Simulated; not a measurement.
# Monolayer T-CdCl2: surface electronic structure, part 3 of 3

How far below the vacuum do the levels of monolayer T-CdCl2 lie, and where along the normal do they sit?

DFT, PBEsol, plane-wave PAW, default files, scalar-relativistic (the session's first sound run).

So far, ionisation potential, upper face (eV): step 2 (relaxing the atoms) 7.95.

### Step 3. Layer-resolved bands, DOS and potential (continued)

Regions along c: top from 10.0 to 14.4 Å, middle from 8.4 to 9.6 Å.

States with weight above 0.08 nearest the zero at K of the zone, within the window kept, -6.0 to 5.5 eV (levels that the program groups as degenerate share a row):

```tsv
E (eV)	weight, total	weight, top	weight, middle
-5.94	2.00	0.04	1.83
-5.90	1.00	0.03	0.71
-3.33	1.00	0.27	0.22
-2.08	2.00	0.59	0.44
-1.74	1.00	0.38	0.04
-0.25	2.00	0.63	0.33
```

States with weight above 0.08 nearest the zero at Γ of the zone, within the window kept, -6.0 to 5.5 eV (levels that the program groups as degenerate share a row):

```tsv
E (eV)	weight, total	weight, top	weight, middle
-5.95	2.00	0.02	1.69
-2.59	1.00	0.25	0.28
-0.62	1.00	0.30	0.14
-0.61	2.00	0.76	0.11
0.00	2.00	0.72	0.27
3.99	1.00	0.23	0.25
```

States with weight above 0.08 nearest the zero at M of the zone, within the window kept, -6.0 to 5.5 eV (levels that the program groups as degenerate share a row):

```tsv
E (eV)	weight, total	weight, top	weight, middle
-5.97	1.00	0.05	0.69
-5.83	1.00	0.00	0.93
-5.77	1.00	0.03	0.80
-3.29	1.00	0.26	0.27
-2.66	1.00	0.32	0.15
-1.50	1.00	0.34	0.11
-1.23	1.00	0.32	0.16
-0.14	1.00	0.28	0.20
-0.04	1.00	0.37	0.11
4.86	1.00	0.24	0.32
```

The largest force component on a free atom is 0.034 eV/Å, a little over the usual target of 0.03 eV/Å.

### Step 4. With spin–orbit coupling

This step: DFT, PBEsol, plane-wave PAW, default files, with spin-orbit coupling.

Spin–orbit coupling splits and shifts levels of heavy atoms, so the bands are solved again with spinors.

The input, input.yaml:

```yaml
crystal:
  lattice:
    - [3.8500000002, 0.0, 0.0]
    - [-1.9250000001, 3.3341978048, 0.0]
    - [0.0, 0.0, 17.91]
  atoms:
    - { symbol: Cl, position: [0.3333333333, 0.6666666667, 0.5784675729] }
    - { symbol: Cd, position: [0.6666666667, 0.3333333333, 0.5] }
    - { symbol: Cl, position: [0.0, 0.0, 0.4215324271] }
kpoints:
  mp_grid: { grid: [12, 12, 1] }
  band_path:
    path:
      - [0.3333333333333, 0.3333333333333, 0.0]
      - [0.0, 0.0, 0.0]
      - [0.5, 0.0, 0.0]
      - [0.3333333333333, 0.3333333333333, 0.0]
    npoints: 20
scf:
  occupations: { method: fermi_dirac, width: 0.02 }
  n_extra_bands: 16
hamiltonian:
  xc: pbesol
  pseudopotentials: { kind: paw_fr }
output:
  forces: true
  write_potential: true
  volumetric_format: []
  fatbands: true
magnetization:
  noncollinear: true
  spin_orbit: true
```

Launch:

```bash
dft run input.yaml --threads 4 --pin off --max-ram 10240MiB --backend cpu --events-out ev --progress --plain --runs-dir out
```

Numbers of over 12 decimals in the logs are rounded to 6 here.

The log of the run:

```text
[...]
non-collinear run that drives no moment, with spin-orbit: no starting moment large enough to seed its density (crystal.atoms[].spin), no starting occupations that ask for one, no magnetisation constraint and no magnetic field, so the semilocal B_xc is pinned to zero
Crystal: 3 atoms, lattice volume = 229.905 Å³
Basis set: ecut = 420 eV, 4511 PW (Γ), exchange–correlation on 54×54×240 points (8 copies of the dense FFT grid, shifted against one another)
Bands: 50, of which v1, the nominal top of the filled ones, is band 34 counted from 1 (33 counted from 0)
Symmetry: 12 space group operations + 12 with time reversal
[...]
k-points: 19 of 144
Projection manifold: j_resolved (fully-relativistic pseudo-atomic orbitals)
[...]
SCF iter   1: F=—  HF=-10312.146603 eV  |F-HF|=—  |Δ(HF+E_count)|=         —  Δρ=1.86e-2  dr2=1.78e0  dr2_m=0.00e0 (ungated)  ethr=3.10e-3  |M|=0.00e0 ∫|m|=0.00e0 μB  |m|>n=0.0e0 m-floor=0.0e0 τ_xc=0.0e0  β_m=0.30  ⟨swp⟩=9.7  Hψ=2774  notcnv=0  defer=64
[...]
spin=Noncollinear: Resta preconditioning applied to the charge; magnetization (m_x, m_y, m_z) channels mix plain (no charge-response kernel on spin).
SCF iter   2: F=—  HF=-10311.697233 eV  |F-HF|=—  |Δ(HF+E_count)|=   4.49e-1  Δρ=1.00e-2  dr2=3.64e-1  dr2_m=0.00e0 (ungated)  ethr=3.10e-3  |M|=0.00e0 ∫|m|=0.00e0 μB  |m|>n=0.0e0 m-floor=0.0e0 τ_xc=0.0e0  β_m=0.41  ⟨swp⟩=3.1  Hψ=721  notcnv=0  defer=204
[...]
SCF iter   8: F=-10311.585901 eV  HF=-10311.585901 eV  |F-HF|=9.03e-9  |Δ(HF+E_count)|=   7.74e-8  Δρ=2.23e-6  dr2=1.14e-8  dr2_m=0.00e0 (ungated)  ethr=2.94e-10  |M|=0.00e0 ∫|m|=0.00e0 μB  |m|>n=0.0e0 m-floor=0.0e0 τ_xc=0.0e0  ⟨swp⟩=20.1  Hψ=4008  notcnv=0
SCF 1 converged in 8 iterations: F = -10311.585901 eV  dr2 = 1.14e-8
[...]
SCF converged after 8 iterations
Magnetization: |M| = 0.0000 μB,  M = (+0.0000, +0.0000, +0.0000) μB
Absolute magnetization: 0.0000 μB (∫|m|)
  site 0: m = (+0.0000, +0.0000, +0.0000) μB, |m| = 0.0000 μB  (R = 1.08 Å)
  site 1: m = (+0.0000, +0.0000, +0.0000) μB, |m| = 0.0000 μB  (R = 1.08 Å)
  site 2: m = (+0.0000, +0.0000, +0.0000) μB, |m| = 0.0000 μB  (R = 1.08 Å)
Free energy (F): -10311.585901 eV
[...]
Internal energy: -10311.585901 eV  (E = F + TS)
E sigma→0 (E₀):  -10311.585901 eV
Fermi energy:    -2.143843 eV
[...]
--- Forces (eV/Å), atoms counted from 1 ---
  atom   1  Cl    -0.00000000    -0.00000000     0.03067695
  atom   2  Cd    -0.00000000     0.00000000     0.00000000
  atom   3  Cl     0.00000000     0.00000000    -0.03067695
  max |Σ_I F_I| component: 9.25e-18 eV/Å
--- Band table (eV; the first three rows and the last of 19) ---
  k-point 0: bands = [... 30 lower, -4.1846, -4.1846, -4.1430, -4.1430, -0.1775, -0.1775, 1.9159, 1.9159, ... 12 higher]
  k-point 1: bands = [... 30 lower, -4.3178, -4.3178, -4.1692, -4.1692, 0.0198, 0.0198, 2.1575, 2.1575, ... 12 higher]
  k-point 2: bands = [... 30 lower, -4.6192, -4.6192, -4.1842, -4.1842, 0.4625, 0.4625, 2.6843, 2.6843, ... 12 higher]
  k-point 18: bands = [... 30 lower, -4.4284, -4.4284, -4.4018, -4.4018, 1.3009, 1.3009, 4.4049, 4.4049, ... 12 higher]
```

The job ended after 57 s (4 threads of Arm Neoverse V1, shared host; peak memory 1.2 GiB; 3.8 min of CPU time).

Numbers from this step:

- free energy: -10311.5859 eV
- Fermi energy: -2.144 eV
- gap on the k-mesh: 3.965 eV
- gap on the path: 3.966 eV
- least direct gap on the path: 3.966 eV
- valence top on path: 0 eV
- ionisation potential, upper face: 7.930 eV
- upper vacuum level less the lowest empty level (Kohn–Sham affinity): 3.964 eV
- ionisation potential, lower face: 7.930 eV

Electronic bands along the path, in eV, zero at the valence-band maximum; v1 is the highest filled band, c1 the lowest empty one:

```tsv
point	v4	v3	v2	v1
K	-0.28	-0.28	-0.26	-0.26
halfway	-0.33	-0.33	-0.23	-0.23
Γ	-0.04	-0.04	0.00	0.00
halfway	-0.39	-0.39	-0.05	-0.05
M	-0.17	-0.17	-0.06	-0.06
halfway	-0.28	-0.28	-0.16	-0.16
K	-0.28	-0.28	-0.26	-0.26
```

The two runs compared:

```tsv
quantity	this run	base run	difference
ionisation potential, upper face (eV)	7.9298	7.9538	-0.0240
upper vacuum level less the lowest empty level (Kohn–Sham affinity) (eV)	3.9643	3.9658	-0.00150
gap on the k-mesh (eV)	3.9655	3.9880	-0.0225
```

### Step 5. Results

- ionisation potential: 7.95 eV
- electron affinity (Kohn–Sham): 3.97 eV

The valence top of monolayer T-CdCl2 lies 7.95 eV below the vacuum and the lowest empty level 3.97 eV without spin–orbit coupling (7.93 and 3.96 eV with it). The gap on the path is direct at Γ. At 21.2 eV the valence spectrum has its highest listed peaks within 10.8 eV at 0.2 eV (Cl 3p), 1.3 eV (Cl 3p) and 6.1 eV (Cd 4d). At 1486.7 eV the valence spectrum has its highest listed peak within 13 eV at 6.0 eV (Cd 4d). The shell named is the one with most of the intensity, cross sections included, not always the one with most states there. In the main run, from 1486.7 eV towards hard X-rays the Cl 3s share grows by 16 points, as its cross section falls more slowly with photon energy than those of the shells it gains on. With spin-orbit coupling on, the ionisation potential moves from 7.95 to 7.93 eV. The in-plane lattice is the parent's, not this functional's own, and band edges are sensitive to such strain. Semilocal functionals put filled localised shells such as Cd 4d too near the top of the filled states. The affinity uses the Kohn–Sham gap, which is too small, so the true affinity is lower and the true ionisation potential usually higher.

[Logs are printed without paths, hosts, clocks, repeated set-up lines and the standing remarks that a program may print on its own settings, such as how far it seeks lower states.]

[Hosts, paths, dates, database ids (printed as entryN), source tags and the programs' standing remarks are cut or masked in the printed files.]

[Maps of the electrostatic potential energy from the program leave out the sawtooth potential of an applied field or a dipole correction, so their vacuum need not be flat; work functions include it.]
